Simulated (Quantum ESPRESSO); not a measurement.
# CdS (Greenockite): zone-centre phonons, part 3 of 4

Aim: the zone-centre modes of CdS (Greenockite).

Quantum ESPRESSO 7.5; DFT PBEsol, scalar-relativistic, plane waves, GBRV ultrasoft pseudopotentials.

So far. Step 5 (Zone-centre response): The acoustic modes at Γ come out as far as 9.1 cm⁻¹ from zero, where they should vanish, a small numerical error; the Born charges miss their sum rule by 0.11 e, too much: mesh or cutoff is short for the field response. Step 6 (Zone-centre analysis): The rule also moves an optical mode by 0.4 cm⁻¹.

The database entry behind the starting cell differs from later determinations by our own check (about 0.35 % long), so it need not match the best structure at ambient conditions.

## 7. A frozen mode

The atoms are moved along one mode, by 0.015 Å at most in any Cartesian component, and the restoring forces give its frequency without the response code: a check of the response kernel of this functional.

File frozen.in:

```
&control
   calculation = 'scf'
   prefix = 'x'
   outdir = './tmp'
   pseudo_dir = './pseudo'
   tprnfor = .true.
/
&system
   ibrav = 4
   celldm(1) = 7.80288979
   celldm(3) = 1.62651014
   nat = 4
   ntyp = 2
   ecutwfc = 40.0
   ecutrho = 240.0
   occupations = 'fixed'
   nbnd = 20
/
&electrons
   conv_thr = 1.0d-11
   mixing_beta = 0.7
   electron_maxstep = 100
/
ATOMIC_SPECIES
 Cd    112.4140  Cd.upf
 S      32.0600  S.upf
ATOMIC_POSITIONS crystal
 Cd     0.333333333   0.666666667  -0.001004304
 Cd     0.666666667   0.333333333   0.499405088
 S      0.333333333   0.666666667   0.378033067
 S      0.666666667   0.333333333   0.873566150
K_POINTS automatic
 6 6 4 0 0 0
```

The run is started by

```sh
OMP_NUM_THREADS=1 mpirun -n 4 pw.x -nk 4 -in frozen.in > frozen.out
```

Log:

```text
[banners, grids, parts of the stress and lines that vanish by symmetry left out]
[banner, memory and clock lines left out]
Program PWSCF v.7.5

     G-vector sticks info

     bravais-lattice index     =            4
     lattice parameter (alat)  =       7.8029  a.u.
     unit-cell volume          =     669.1968 (a.u.)^3
     number of atoms/cell      =            4
     number of atomic types    =            2
     number of electrons       =        36.00
     number of Kohn-Sham states=           20
     kinetic-energy cutoff     =      40.0000  Ry
     charge density cutoff     =     240.0000  Ry
     scf convergence threshold =      1.0E-11
     mixing beta               =       0.7000
     number of iterations used =            8  plain     mixing
     Exchange-correlation= SLA  PW   PSX  PSC
                           (   1   4  10   8   0   0   0)

     celldm(1)=   7.802890  celldm(2)=   0.000000  celldm(3)=   1.626510
     celldm(4)=   0.000000  celldm(5)=   0.000000  celldm(6)=   0.000000

     crystal axes: (cart. coord. in units of alat)
               a(1) = (   1.000000   0.000000   0.000000 )
               a(2) = (  -0.500000   0.866025   0.000000 )
               a(3) = (   0.000000   0.000000   1.626510 )

     reciprocal axes: (cart. coord. in units 2 pi/alat)
               b(1) = (  1.000000  0.577350 -0.000000 )
               b(2) = (  0.000000  1.154701  0.000000 )
               b(3) = (  0.000000 -0.000000  0.614813 )

     PseudoPot. # 1 for Cd read from file:
     ./pseudo/Cd.upf
     Pseudo is Ultrasoft + core correction, Zval = 12.0
     Using radial grid of  889 points,  6 beta functions with:
                l(1) =   0
                l(2) =   0
                l(3) =   1
                l(4) =   1
                l(5) =   2
                l(6) =   2
     Q(r) pseudized with  6 coefficients,  rinner =    1.000   1.000   1.000
                                                       1.000   1.000

     PseudoPot. # 2 for S  read from file:
     ./pseudo/S.upf
     Pseudo is Ultrasoft + core correction, Zval =  6.0
     Using radial grid of  907 points,  6 beta functions with:
                l(1) =   0
                l(2) =   0
                l(3) =   1
                l(4) =   1
                l(5) =   2
                l(6) =   2
     Q(r) pseudized with  8 coefficients,  rinner =    1.300   1.300   1.300
                                                       1.300   1.300

     atomic species   valence    mass     pseudopotential
     Cd               12.00   112.41400     Cd( 1.00)
     S                 6.00    32.06000     S ( 1.00)

      6 Sym. Ops. (no inversion) found

   Cartesian axes

     site n.     atom                  positions (alat units)
         1        Cd     tau(   1) = (  -0.0000000   0.5773503  -0.0016335  )
         2        Cd     tau(   2) = (   0.5000000   0.2886751   0.8122874  )
         3        S      tau(   3) = (  -0.0000000   0.5773503   0.6148746  )
         4        S      tau(   4) = (   0.5000000   0.2886751   1.4208642  )

     number of k points=    24
                       cart. coord. in units 2pi/alat
        k(    1) = (   0.0000000   0.0000000   0.0000000), wk =   0.0138889
        k(    2) = (   0.0000000   0.0000000   0.1537033), wk =   0.0277778
        k(    3) = (   0.0000000   0.0000000  -0.3074066), wk =   0.0138889
        [... further k-points left out ...]

     Dense  grid:    42105 G-vectors     FFT dimensions: (  40,  40,  64)

     Smooth grid:    22887 G-vectors     FFT dimensions: (  32,  32,  54)

     Check: negative core charge=   -0.000002

     Initial potential from superposition of free atoms

     starting charge      34.9999, renormalised to      36.0000

     negative rho (up, down):  4.248E-02 0.000E+00
     Starting wfcs are   26 randomized atomic wfcs

     per-process dynamical memory:    59.8 Mb

     Self-consistent Calculation

     iteration #  1     ecut=    40.00 Ry     beta= 0.70
     Davidson diagonalization with overlap
     ethr =  1.00E-02,  avg # of iterations =  2.2

     Threshold (ethr) on eigenvalues was too large:
     Diagonalizing with lowered threshold

     Davidson diagonalization with overlap
     ethr =  5.59E-04,  avg # of iterations =  2.0

     negative rho (up, down):  4.081E-02 0.000E+00

     total energy              =    -277.07773656 Ry
     estimated scf accuracy    <       0.21142238 Ry

     iteration #  2     ecut=    40.00 Ry     beta= 0.70
     Davidson diagonalization with overlap
     ethr =  5.87E-04,  avg # of iterations =  2.0

     negative rho (up, down):  4.199E-02 0.000E+00

     total energy              =    -277.15272895 Ry
     estimated scf accuracy    <       0.11291195 Ry

     iteration #  3     ecut=    40.00 Ry     beta= 0.70
     Davidson diagonalization with overlap
     ethr =  3.14E-04,  avg # of iterations =  2.0

     negative rho (up, down):  4.237E-02 0.000E+00

     total energy              =    -277.17230794 Ry
     estimated scf accuracy    <       0.00165728 Ry

     iteration #  4     ecut=    40.00 Ry     beta= 0.70
     Davidson diagonalization with overlap
     ethr =  4.60E-06,  avg # of iterations =  6.5

     negative rho (up, down):  4.234E-02 0.000E+00

     total energy              =    -277.17331278 Ry
     estimated scf accuracy    <       0.00107088 Ry

     iteration #  5     ecut=    40.00 Ry     beta= 0.70
     Davidson diagonalization with overlap
     ethr =  2.97E-06,  avg # of iterations =  2.0

     negative rho (up, down):  4.234E-02 0.000E+00

     total energy              =    -277.17343601 Ry
     estimated scf accuracy    <       0.00009927 Ry

     iteration #  6     ecut=    40.00 Ry     beta= 0.70
     Davidson diagonalization with overlap
     ethr =  2.76E-07,  avg # of iterations =  5.0

     negative rho (up, down):  4.238E-02 0.000E+00

     total energy              =    -277.17348750 Ry
     estimated scf accuracy    <       0.00000443 Ry

     iteration #  7     ecut=    40.00 Ry     beta= 0.70
     Davidson diagonalization with overlap
     ethr =  1.23E-08,  avg # of iterations =  5.7

     negative rho (up, down):  4.241E-02 0.000E+00

     total energy              =    -277.17349165 Ry
     estimated scf accuracy    <       0.00000020 Ry

     iteration #  8     ecut=    40.00 Ry     beta= 0.70
     Davidson diagonalization with overlap
     ethr =  5.48E-10,  avg # of iterations =  6.6

     negative rho (up, down):  4.241E-02 0.000E+00

     total energy              =    -277.17349185 Ry
     estimated scf accuracy    <       0.00000010 Ry

     iteration #  9     ecut=    40.00 Ry     beta= 0.70
     Davidson diagonalization with overlap
     ethr =  2.71E-10,  avg # of iterations =  2.5

     negative rho (up, down):  4.241E-02 0.000E+00

     total energy              =    -277.17349188 Ry
     estimated scf accuracy    <       0.00000002 Ry

     iteration # 10     ecut=    40.00 Ry     beta= 0.70
     Davidson diagonalization with overlap
     ethr =  5.27E-11,  avg # of iterations =  3.5

     negative rho (up, down):  4.241E-02 0.000E+00

     total energy              =    -277.17349188 Ry
     estimated scf accuracy    <          3.1E-09 Ry

     iteration # 11     ecut=    40.00 Ry     beta= 0.70
     Davidson diagonalization with overlap
     ethr =  8.64E-12,  avg # of iterations =  4.2

     negative rho (up, down):  4.241E-02 0.000E+00

     total energy              =    -277.17349188 Ry
     estimated scf accuracy    <          8.1E-11 Ry

     iteration # 12     ecut=    40.00 Ry     beta= 0.70
     Davidson diagonalization with overlap
     ethr =  2.25E-13,  avg # of iterations =  9.3

     negative rho (up, down):  4.241E-02 0.000E+00

     total energy              =    -277.17349188 Ry
     estimated scf accuracy    <          1.4E-11 Ry

     iteration # 13     ecut=    40.00 Ry     beta= 0.70
     Davidson diagonalization with overlap
     ethr =  1.00E-13,  avg # of iterations =  2.0

     negative rho (up, down):  4.241E-02 0.000E+00

     End of self-consistent calculation

          k = 0.0000 0.0000 0.0000 (  2863 PWs)   bands (ev):

    -6.8854  -6.4309  -2.1738  -2.1670  -2.1670  -2.0804  -2.0804  -1.7391
    -1.7391  -1.6436  -1.6436  -1.2995   1.0396   4.7446   4.7446   5.4820
     5.5315   5.5315   6.5852   8.1771

          k = 0.0000 0.0000 0.1537 (  2864 PWs)   bands (ev):

    -6.8180  -6.4953  -2.1581  -2.1581  -2.1299  -2.0963  -2.0963  -1.7220
    -1.7220  -1.6544  -1.6544  -1.5852   1.6791   4.4454   4.8525   4.8525
     5.4088   5.4088   7.5041   8.2524

     [... levels at further k-points left out ...]

     highest occupied, lowest unoccupied level (ev):     5.5315    6.5852

!    total energy              =    -277.17349188 Ry
     estimated scf accuracy    <          2.8E-12 Ry

     The total energy is the sum of the following terms:
     one-electron contribution =     -77.12079544 Ry
     hartree contribution      =      65.30463790 Ry
     xc contribution           =     -94.84808213 Ry
     ewald contribution        =    -170.50925222 Ry

     convergence has been achieved in  13 iterations

     negative rho (up, down):  4.241E-02 0.000E+00

     Forces acting on atoms (cartesian axes, Ry/au):

     atom    1 type  1   force =     0.00000000   -0.00000000    0.00184420
     atom    2 type  1   force =     0.00000000    0.00000000   -0.00205268
     atom    3 type  2   force =     0.00000000    0.00000000   -0.00594859
     atom    4 type  2   force =     0.00000000    0.00000000    0.00615706

     Total force =     0.008995     Total SCF correction =     0.000002

     XML data file, charge density, pseudopotentials, collected wavefunctions
```

Run time: 12 s. Hardware: 4 MPI ranks of Arm Neoverse V2, shared host.

This step gave:

* frequency from the forces: 296.7 cm⁻¹
* frequency from linear response: 296.7 cm⁻¹

The forces give 296.7 cm⁻¹ against 296.7 cm⁻¹ from linear response after the sum rule.

(Continued in part 4 of 4.)

[Host names and launcher messages were left out of these logs when they were recorded.]

[Logs are printed without paths, hosts, clocks, repeated set-up lines and the standing remarks that a program may print on its own settings, such as how far it seeks lower states.]

[Hosts, paths, dates, database ids (printed as entryN), source tags and the programs' standing remarks are cut or masked in the printed files.]
